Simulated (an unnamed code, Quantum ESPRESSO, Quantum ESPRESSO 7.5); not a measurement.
## Pb(100), 5 layers: capacitance across a vacuum gap

Wanted: the capacitance of Pb(100), 5 layers by the effective screening medium.

Program: Quantum ESPRESSO 7.5. Level of theory: plane-wave DFT, PBE, GBRV ultrasoft pseudopotentials (geometry by the unnamed code with PAW datasets; geometry under PBE). Results are calculated unless marked as measured.

**What experiment says.**

“Anisotropic work function of elemental crystals” (2019, arxiv:1902.07811) quotes from earlier work for Pb (polycrystalline sample, no single face): work function, loosely compared (polycrystalline sample, no single face) 4.25 eV.

## (1) Starting point

The cell holds 5 atoms: 5 Pb. Its edges and angles: a = 3.500 Å, b = 3.500 Å, c = 24.900 Å, α = 90.0°, β = 90.0°, γ = 90.0°. It derives from Pb. Vacuum lies along c.

## (2) Geometry from the unnamed code

The geometry comes first, from a plane-wave PAW code, so that the later runs on this slab share one structure.

Input file input.yaml:

```yaml
crystal:
  lattice:
    - [3.5001785669, 0.0, 0.0]
    - [0.0, 3.5001785669, 0.0]
    - [0.0, 0.0, 24.9]
  atoms:
    - { symbol: Pb, position: [0.0, 0.0, 0.3012048193] }
    - { symbol: Pb, position: [0.5, 0.5, 0.4006024096] }
    - { symbol: Pb, position: [0.0, 0.0, 0.5] }
    - { symbol: Pb, position: [0.5, 0.5, 0.5993975904] }
    - { symbol: Pb, position: [0.0, 0.0, 0.6987951807] }
kpoints:
  mp_grid: { grid: [8, 8, 1] }
hamiltonian:
  xc: pbe
scf:
  occupations: { method: fermi_dirac, width: 0.1 }
  convergence: { dr2_threshold: 1.0e-08 }
efield:
  axis: 3
  dipole_correction: true
  ramp_position: 0.97
  ramp_width: 0.04
relax:
  f_tol: 0.01
  constraints: [{ sites: [0, 1, 2] }]
output:
  write_potential: true
  write_density: true
  volumetric_format: npy
```

Run with:

```console
> dft run input.yaml --threads 4 --pin off --max-ram 8192MiB --backend cpu --events-out ev --progress --plain --runs-dir out
```

Numbers of over 12 decimals in the logs are rounded to 6 here.

The program printed:

```text
Engine: dft, aarch64-unknown-linux-gnu
Pseudopotentials: kind: paw
Pseudopotential: Pb, paw, valence charge 14, recommended cutoff 420 eV (normal), Pb.paw
Functional definition: PBE
  parameter kappa = 0.804
  parameter beta = 0.066725
  exchange = pbe_x(kappa = kappa, mu = beta*pi^2/3)
  correlation = pbe_c(beta = beta)
Crystal: 5 atoms, lattice volume = 305.056 Å³
Basis set: ecut = 420 eV, 5943 PW (Γ), exchange–correlation on 48×48×360 points (8 copies of the dense FFT grid, shifted against one another)
Bands: 42, of which v1, the nominal top of the filled ones, is band 35 counted from 1 (34 counted from 0)
Symmetry: 8 space group operations
k-points: 15 of 64
Non-local potential: Pb, projectors of the file, l = 0: 2, l = 1: 2, l = 2: 2, l = 3: 2
PAW form: soft (Blöchl's): semilocal exchange-correlation on the pseudo side does not see the compensation charge
PAW one-centre angular grid: Pb, 590 points (default); XC on 64 Gauss nodes
Initial density: superposition of atomic densities (neutral atoms: chi_scale 0, normalization atom), corrected by the library's trained network
Initial wavefunctions: pseudopotential atomic-orbital guess
Functional: x = pbe(κ = 0.804, μ = 0.219515), c = pbe(β = 0.066725)
SCF iter   1: F=—  HF=-59531.564979 eV  |F-HF|=—  |Δ(HF+E_count)|=         —  Δρ=7.85e-4  dr2=5.01e-3  ethr=1.77e-3  p=0.001 e·Å  D=4.08e-4 V/Å  ΔV_dip=-0.01 eV  dr2_dipole=1.04e-4  V_vac-E_F(+/−)=3.67/3.68 eV  ⟨swp⟩=8.1  Hψ=2664  notcnv=0
efield: sawtooth ramp at fractional position 0.9700 (set: `efield.ramp_position`, or a place that a band, a saddle search or an elastic batch's reference lends), width 0.0400; the density the first Hamiltonian is built on has a dipole p = 0.001 e·Å; the dipole correction subtracts the counter field D = 4.08e-4 V/Å, which shifts the + side's vacuum level by -0.01 eV against the − side's; the planar-averaged density in the ramp window peaks in size at 1.4e-5 e/Å³
preconditioner: auto → LDOS  [metal: Δε(μ)=0.031 eV  Ē_g=15.767 eV  σ=0.100 eV  W_gap=0.08  n_scr=52 (ndim 8)  ℏωp=17.8 eV  f_vac=0.451  D(μ)=3.23/eV (n_scr^D=10)  β→1.0]
SCF iter   2: F=—  HF=-59531.567453 eV  |F-HF|=—  |Δ(HF+E_count)|=   2.47e-3  Δρ=4.02e-4  dr2=1.17e-3  ethr=7.16e-6  p=0.000 e·Å  D=1.33e-5 V/Å  ΔV_dip=-0.00 eV  dr2_dipole=4.76e-7  V_vac-E_F(+/−)=3.72/3.72 eV  ⟨swp⟩=2.9  Hψ=1385  notcnv=0  defer=1
SCF iter   3: F=—  HF=-59531.567432 eV  |F-HF|=—  |Δ(HF+E_count)|=   2.13e-5  Δρ=2.16e-4  dr2=2.33e-4  ethr=1.68e-6  p=0.000 e·Å  D=1.28e-5 V/Å  ΔV_dip=-0.00 eV  dr2_dipole=4.61e-7  V_vac-E_F(+/−)=3.71/3.71 eV  ⟨swp⟩=2.1  Hψ=1186  notcnv=0  defer=1
SCF iter   4: F=—  HF=-59531.567384 eV  |F-HF|=—  |Δ(HF+E_count)|=   4.82e-5  Δρ=5.34e-5  dr2=1.37e-5  ethr=3.33e-7  p=0.000 e·Å  D=9.70e-6 V/Å  ΔV_dip=-0.00 eV  dr2_dipole=1.21e-7  V_vac-E_F(+/−)=3.71/3.71 eV  ⟨swp⟩=2.3  Hψ=1111  notcnv=0  defer=1
SCF iter   5: F=—  HF=-59531.567363 eV  |F-HF|=—  |Δ(HF+E_count)|=   2.04e-5  Δρ=2.55e-5  dr2=5.10e-6  ethr=1.95e-8  p=0.000 e·Å  D=4.47e-6 V/Å  ΔV_dip=-0.00 eV  dr2_dipole=1.15e-8  V_vac-E_F(+/−)=3.71/3.71 eV  ⟨swp⟩=2.0  Hψ=1154  notcnv=0  defer=1
SCF iter   6: F=—  HF=-59531.567392 eV  |F-HF|=—  |Δ(HF+E_count)|=   2.87e-5  Δρ=4.71e-6  dr2=3.16e-7  ethr=7.29e-9  p=0.000 e·Å  D=1.60e-6 V/Å  ΔV_dip=-0.00 eV  dr2_dipole=2.02e-10  V_vac-E_F(+/−)=3.71/3.71 eV  ⟨swp⟩=2.9  Hψ=1212  notcnv=0  defer=1
SCF iter   7: F=-59531.567392 eV  HF=-59531.567392 eV  |F-HF|=4.13e-9  |Δ(HF+E_count)|=   4.42e-9  Δρ=1.17e-6  dr2=6.17e-9  ethr=1.43e-11  p=0.000 e·Å  D=1.34e-6 V/Å  ΔV_dip=-0.00 eV  dr2_dipole=4.26e-13  V_vac-E_F(+/−)=3.71/3.71 eV  ⟨swp⟩=8.2  Hψ=4852  notcnv=0
SCF 1 converged in 7 iterations: F = -59531.567392 eV  dr2 = 6.17e-9
  greatest PAW one-centre occupation: 0.978 electrons in one spin orbital (limit 2), on the Pb atom at site 0 (counted from 0), in its partial waves of l = 2
relax step   1: F+E_penalty+E_count = -59531.56739214 eV  Δ(F+E_penalty+E_count) = +0.000e0 eV  max|allowed force component| = 4.819e-1 eV/Å  Δτ_max = 0.0000 Å  (7 SCF iters, accepted)
Initial density: handed on by an earlier stage of this run
Initial wavefunctions: those handed on with the density
iter 1 solved again at ethr=4.27e-5 eV; its pass at ethr=3.10e-3 eV (dr2=2.99e-2 eV) is discarded
SCF iter   1: F=—  HF=-59531.617929 eV  |F-HF|=—  |Δ(HF+E_count)|=         —  Δρ=1.55e-3  dr2=2.99e-2  ethr=4.27e-5  p=0.000 e·Å  D=1.89e-6 V/Å  ΔV_dip=-0.00 eV  dr2_dipole=1.12e-2  V_vac-E_F(+/−)=3.72/3.72 eV  ⟨swp⟩=1.4  Hψ=2589  notcnv=0  defer=2
efield: sawtooth ramp at fractional position 0.9700 (set: `efield.ramp_position`, or a place that a band, a saddle search or an elastic batch's reference lends), width 0.0400; the density the first Hamiltonian is built on has a dipole p = 0.000 e·Å; the dipole correction subtracts the counter field D = 1.89e-6 V/Å, which shifts the + side's vacuum level by -0.00 eV against the − side's; the planar-averaged density in the ramp window peaks in size at 1.5e-6 e/Å³
preconditioner: auto → LDOS  [metal: Δε(μ)=0.077 eV  Ē_g=15.735 eV  σ=0.100 eV  W_gap=0.19  n_scr=52 (ndim 8)  ℏωp=17.8 eV  f_vac=0.447  D(μ)=2.93/eV (n_scr^D=10)  β→1.0]
SCF iter   2: F=—  HF=-59531.615989 eV  |F-HF|=—  |Δ(HF+E_count)|=   1.94e-3  Δρ=5.49e-4  dr2=2.82e-3  ethr=4.27e-5  p=-0.004 e·Å  D=-2.43e-3 V/Å  ΔV_dip=0.06 eV  dr2_dipole=1.59e-4  V_vac-E_F(+/−)=3.77/3.70 eV  ⟨swp⟩=2.0  Hψ=877  notcnv=0  defer=2
SCF iter   3: F=—  HF=-59531.615932 eV  |F-HF|=—  |Δ(HF+E_count)|=   5.72e-5  Δρ=4.62e-4  dr2=1.00e-3  ethr=4.03e-6  p=-0.003 e·Å  D=-1.76e-3 V/Å  ΔV_dip=0.04 eV  dr2_dipole=4.14e-6  V_vac-E_F(+/−)=3.75/3.71 eV  ⟨swp⟩=2.0  Hψ=1168  notcnv=0  defer=2
SCF iter   4: F=—  HF=-59531.615640 eV  |F-HF|=—  |Δ(HF+E_count)|=   2.92e-4  Δρ=4.54e-5  dr2=1.86e-5  ethr=1.43e-6  p=-0.003 e·Å  D=-1.86e-3 V/Å  ΔV_dip=0.05 eV  dr2_dipole=5.31e-9  V_vac-E_F(+/−)=3.75/3.71 eV  ⟨swp⟩=2.0  Hψ=1133  notcnv=0  defer=2
SCF iter   5: F=—  HF=-59531.615620 eV  |F-HF|=—  |Δ(HF+E_count)|=   1.97e-5  Δρ=1.68e-5  dr2=1.27e-6  ethr=2.66e-8  p=-0.003 e·Å  D=-1.74e-3 V/Å  ΔV_dip=0.04 eV  dr2_dipole=7.73e-8  V_vac-E_F(+/−)=3.75/3.71 eV  ⟨swp⟩=2.1  Hψ=1059  notcnv=0  defer=2
SCF iter   6: F=—  HF=-59531.615649 eV  |F-HF|=—  |Δ(HF+E_count)|=   2.90e-5  Δρ=3.39e-6  dr2=5.24e-8  ethr=1.82e-9  p=-0.003 e·Å  D=-1.71e-3 V/Å  ΔV_dip=0.04 eV  dr2_dipole=2.54e-9  V_vac-E_F(+/−)=3.75/3.71 eV  ⟨swp⟩=2.0  Hψ=1163  notcnv=0  defer=3
[...]
preconditioner: auto → LDOS  [metal: Δε(μ)=0.093 eV  Ē_g=15.727 eV  σ=0.100 eV  W_gap=0.23  n_scr=52 (ndim 8)  ℏωp=17.8 eV  f_vac=0.444  D(μ)=2.86/eV (n_scr^D=10)  β→1.0]
SCF iter   2: F=—  HF=-59531.620092 eV  |F-HF|=—  |Δ(HF+E_count)|=   3.21e-4  Δρ=2.25e-4  dr2=8.09e-4  ethr=7.60e-6  p=-0.004 e·Å  D=-2.64e-3 V/Å  ΔV_dip=0.07 eV  dr2_dipole=3.12e-4  V_vac-E_F(+/−)=3.77/3.71 eV  ⟨swp⟩=2.3  Hψ=1107  notcnv=0  defer=1
SCF iter   3: F=—  HF=-59531.620070 eV  |F-HF|=—  |Δ(HF+E_count)|=   2.15e-5  Δρ=1.62e-4  dr2=1.15e-4  ethr=1.16e-6  p=-0.004 e·Å  D=-2.27e-3 V/Å  ΔV_dip=0.06 eV  dr2_dipole=4.28e-6  V_vac-E_F(+/−)=3.76/3.70 eV  ⟨swp⟩=2.0  Hψ=1130  notcnv=0  defer=1
SCF iter   4: F=—  HF=-59531.620041 eV  |F-HF|=—  |Δ(HF+E_count)|=   2.89e-5  Δρ=1.97e-5  dr2=4.76e-6  ethr=1.64e-7  p=-0.004 e·Å  D=-2.23e-3 V/Å  ΔV_dip=0.06 eV  dr2_dipole=8.32e-7  V_vac-E_F(+/−)=3.76/3.70 eV  ⟨swp⟩=2.0  Hψ=1124  notcnv=0  defer=1
SCF iter   5: F=—  HF=-59531.620041 eV  |F-HF|=—  |Δ(HF+E_count)|=   6.34e-7  Δρ=1.05e-5  dr2=1.26e-6  ethr=6.81e-9  p=-0.004 e·Å  D=-2.21e-3 V/Å  ΔV_dip=0.05 eV  dr2_dipole=5.49e-7  V_vac-E_F(+/−)=3.76/3.70 eV  ⟨swp⟩=2.0  Hψ=1115  notcnv=0  defer=1
SCF iter   6: F=—  HF=-59531.620041 eV  |F-HF|=—  |Δ(HF+E_count)|=   9.28e-9  Δρ=1.89e-6  dr2=3.89e-8  ethr=1.80e-9  p=-0.004 e·Å  D=-2.20e-3 V/Å  ΔV_dip=0.05 eV  dr2_dipole=3.24e-9  V_vac-E_F(+/−)=3.76/3.70 eV  ⟨swp⟩=2.3  Hψ=1115  notcnv=0  defer=1
SCF iter   7: F=-59531.620041 eV  HF=-59531.620041 eV  |F-HF|=2.61e-9  |Δ(HF+E_count)|=   3.83e-9  Δρ=7.03e-7  dr2=4.28e-9  ethr=1.43e-11  p=-0.004 e·Å  D=-2.20e-3 V/Å  ΔV_dip=0.05 eV  dr2_dipole=3.41e-10  V_vac-E_F(+/−)=3.76/3.70 eV  ⟨swp⟩=9.1  Hψ=4423  notcnv=0
SCF 3 converged in 7 iterations: F = -59531.620041 eV  dr2 = 4.28e-9
relax step   3: F+E_penalty+E_count = -59531.62004074 eV  Δ(F+E_penalty+E_count) = -4.392e-3 eV  max|allowed force component| = 2.135e-2 eV/Å  Δτ_max = 0.0720 Å  (7 SCF iters, accepted)
[...]
relax step   4: F+E_penalty+E_count = -59531.62026974 eV  Δ(F+E_penalty+E_count) = -2.290e-4 eV  max|allowed force component| = 1.137e-2 eV/Å  Δτ_max = 0.0269 Å  (6 SCF iters, accepted)
SCF iter   1: F=—  HF=-59531.620280 eV  |F-HF|=—  |Δ(HF+E_count)|=         —  Δρ=2.64e-5  dr2=5.86e-6  ethr=1.16e-7  p=-0.004 e·Å  D=-2.40e-3 V/Å  ΔV_dip=0.06 eV  dr2_dipole=2.47e-6  V_vac-E_F(+/−)=3.76/3.70 eV  ⟨swp⟩=3.2  Hψ=1496  notcnv=0  defer=3
efield: sawtooth ramp at fractional position 0.9700 (set: `efield.ramp_position`, or a place that a band, a saddle search or an elastic batch's reference lends), width 0.0400; the density the first Hamiltonian is built on has a dipole p = -0.004 e·Å; the dipole correction subtracts the counter field D = -2.40e-3 V/Å, which shifts the + side's vacuum level by +0.06 eV against the − side's; the planar-averaged density in the ramp window peaks in size at 2.3e-6 e/Å³
preconditioner: auto → LDOS  [metal: Δε(μ)=0.093 eV  Ē_g=15.726 eV  σ=0.100 eV  W_gap=0.23  n_scr=52 (ndim 8)  ℏωp=17.8 eV  f_vac=0.443  D(μ)=2.84/eV (n_scr^D=10)  β→1.0]
SCF iter   2: F=—  HF=-59531.620291 eV  |F-HF|=—  |Δ(HF+E_count)|=   1.04e-5  Δρ=9.43e-6  dr2=7.13e-7  ethr=8.37e-9  p=-0.004 e·Å  D=-2.33e-3 V/Å  ΔV_dip=0.06 eV  dr2_dipole=4.30e-8  V_vac-E_F(+/−)=3.76/3.70 eV  ⟨swp⟩=2.1  Hψ=1008  notcnv=0  defer=3
SCF iter   3: F=—  HF=-59531.620291 eV  |F-HF|=—  |Δ(HF+E_count)|=   7.63e-8  Δρ=6.73e-6  dr2=2.35e-7  ethr=1.02e-9  p=-0.004 e·Å  D=-2.34e-3 V/Å  ΔV_dip=0.06 eV  dr2_dipole=9.69e-9  V_vac-E_F(+/−)=3.76/3.70 eV  ⟨swp⟩=2.1  Hψ=1168  notcnv=0  defer=3
SCF iter   4: F=—  HF=-59531.620291 eV  |F-HF|=—  |Δ(HF+E_count)|=   3.60e-8  Δρ=1.25e-6  dr2=1.45e-8  ethr=3.36e-10  p=-0.004 e·Å  D=-2.34e-3 V/Å  ΔV_dip=0.06 eV  dr2_dipole=1.20e-9  V_vac-E_F(+/−)=3.76/3.70 eV  ⟨swp⟩=2.1  Hψ=1115  notcnv=0  defer=3
SCF iter   5: F=-59531.620291 eV  HF=-59531.620291 eV  |F-HF|=4.87e-10  |Δ(HF+E_count)|=   2.04e-9  Δρ=3.09e-7  dr2=5.75e-10  ethr=1.43e-11  p=-0.004 e·Å  D=-2.34e-3 V/Å  ΔV_dip=0.06 eV  dr2_dipole=2.54e-10  V_vac-E_F(+/−)=3.76/3.70 eV  ⟨swp⟩=8.9  Hψ=4123  notcnv=0
SCF 5 converged in 5 iterations: F = -59531.620291 eV  dr2 = 5.75e-10
relax step   5: F+E_penalty+E_count = -59531.62029084 eV  Δ(F+E_penalty+E_count) = -2.110e-5 eV  max|allowed force component| = 2.322e-3 eV/Å  Δτ_max = 0.0038 Å  (5 SCF iters, accepted)
NSCF: frozen V_eff on 15 k-points
the band table was solved once a step of the walk had ended and its energy, with any forces and stress, was formed, with the checks that follow a solve (2849 applications of the Hamiltonian). They found nothing against the state; the energy, forces and stress were not computed again (output.eigenvalues in the input reference)
WARN: The output density's exchange-correlation potential varies sharply where the density is thin. Do not read a vacuum level from v_tot or v_xc, or from such a field of the output density. On a cell that repeats whose density bears no net charge and no dipole along the vacuum's axis use v_es (v_loc + v_h of the components); under efield.dipole_correction with no amplitude use v_es + v_field, which holds any externa [...]
SCF converged after 5 iterations
Free energy (F): -59531.620291 eV
Harris-Foulkes:  -59531.620291 eV  (|F-HF|=4.87e-10)
Internal energy: -59531.527494 eV  (E = F + TS)
E sigma→0 (E₀):  -59531.573892 eV
Entropy (-TS):   -0.092797 eV (-18.559 meV/atom)
Fermi energy:    3.570152 eV
Dipole field:    D = -0.002358 V/Å  (p = -0.003975 e·Å, saw-weighted, corrected)
Work function:   Φ+ = 3.7574 eV   Φ− = 3.6987 eV
Levels:          The Fermi level and band energies are counted from a zero that moves with the ramp; work functions are not
--- Per-component energies (eV) ---
  E_band       = -695.941864
  E_kinetic    = 1441.676199
  E_local      = -42134.248748  (includes V_loc(G=0)·N_el)
  E_nonlocal   = 1747.574387
  E_hartree    = 20291.083641
  E_xc         = -1102.022537
  E_vxc        = -659.856338  (∫ρ·V_xc dr)
  E_paw        = -52027.541838  (= ΣΔE_a)
  E_vpaw       = -1673.311689  (= ΣTr[D̂ρ^β])
  E_aug_tail   = 0.000239  (compensation charges beyond the density's cutoff)
  E_efield     = 0.000005  (sawtooth field / dipole correction)
  E_vefield    = 0.057482  (∫n·V_field dr)
  E_ewald      = 12251.951157
  E_smearing   = -0.092797  (= −TS)
  E_closure    = -0.000000  (closes the sum)
  Σ components = -59531.620291   (vs F -59531.620291, Δ=0.00e0)
--- Forces (eV/Å), atoms counted from 1 ---
  atom   1  Pb    -0.00000000     0.00000000     0.08648465
  atom   2  Pb     0.00000000     0.00000000    -0.40826384
  atom   3  Pb     0.00000000     0.00000000     0.32228152
  atom   4  Pb    -0.00000000     0.00000000     0.00182352
  atom   5  Pb     0.00000000     0.00000000    -0.00232244
  max |Σ_I F_I| component: 3.42e-6 eV/Å
--- Band table (eV; the first three rows and the last of 15) ---
  k-point 0: bands = [... 31 lower, 2.3962, 4.3567, 6.0685, 6.0685, 6.1788, 6.6187, 6.6187, 7.1573, ... 3 higher]
  k-point 1: bands = [... 31 lower, 2.4099, 3.7849, 4.6149, 5.2380, 5.7663, 6.2964, 6.7140, 6.8339, ... 3 higher]
  k-point 2: bands = [... 31 lower, 1.7042, 2.2748, 2.7242, 3.9828, 4.3176, 5.7044, 6.0284, 6.9552, ... 3 higher]
  k-point 14: bands = [... 31 lower, 0.7390, 1.2903, 1.2903, 2.4336, 2.4336, 3.8724, 3.8724, 4.3287, ... 3 higher]
--- Relaxed structure (5 steps of the walk, 5 accepted, 0 SCFs on fresh bases) ---
  F+E_penalty+E_count = -59531.62029084 eV   max|allowed force component| = 2.322e-3 eV/Å
  atoms:
    - { symbol: Pb, position: [0.0, 0.0, 0.3012048193] }
    - { symbol: Pb, position: [0.5, 0.5, 0.4006024096] }
    - { symbol: Pb, position: [0.0, 0.0, 0.500000] }
    - { symbol: Pb, position: [0.5, 0.5, 0.610955] }
    - { symbol: Pb, position: [0, 0.0, 0.707152] }
```

Run time: 14 s. Hardware: 4 threads of Arm Neoverse V2, shared host; peak memory 0.64 GiB.

The steps of the relaxation:

```tsv
step	energy less that of the first step (eV)	largest force component (eV/Å)
1	0.0000	0.4819
2	-0.0483	0.1003
3	-0.0526	0.0214
4	-0.0529	0.0114
5	-0.0529	0.0023
```

Forces are held to the 8 operations that the run works with; a distortion that breaks them can't arise in this run.

The atoms that moved most (Å):

```tsv
atom	dx	dy	dz	length
Pb4	0.000	0.000	0.288	0.288
Pb5	0.000	0.000	0.208	0.208
```

Final coordinates:

```xyz
5
Lattice="3.5002 0.0000 0.0000 0.0000 3.5002 0.0000 0.0000 0.0000 24.9000" Properties=species:S:1:pos:R:3
Pb    0.0000    0.0000    7.5000
Pb    1.7501    1.7501    9.9750
Pb    0.0000    0.0000   12.4500
Pb    1.7501    1.7501   15.2128
Pb    0.0000    0.0000   17.6081
```

The relaxation lowers the energy by 11 meV an atom. Held were the atoms numbered 1, 2 and 3; the forces quoted are those on the free ones.

This step gave:

* free energy: -59531.6203 eV
* energy at zero smearing: -59531.5739 eV
* smearing term TS: 0.09280 eV
* Fermi energy: 3.570 eV
* symmetry operations: 8
* work function of the upper face: 3.757 eV
* work function of the lower face: 3.699 eV
* dipole along the normal: -0.003975 e·Å

(Continued in part 2 of 6.)

[Logs are printed without paths, hosts, clocks, repeated set-up lines and the standing remarks that a program may print on its own settings, such as how far it seeks lower states.]

[Hosts, paths, dates, database ids (printed as entryN), source tags and the programs' standing remarks are cut or masked in the printed files.]

[Maps of the electrostatic potential energy from the unnamed code leave out the sawtooth potential of an applied field or a dipole correction, so their vacuum need not be flat; planar profiles and work functions include it.]
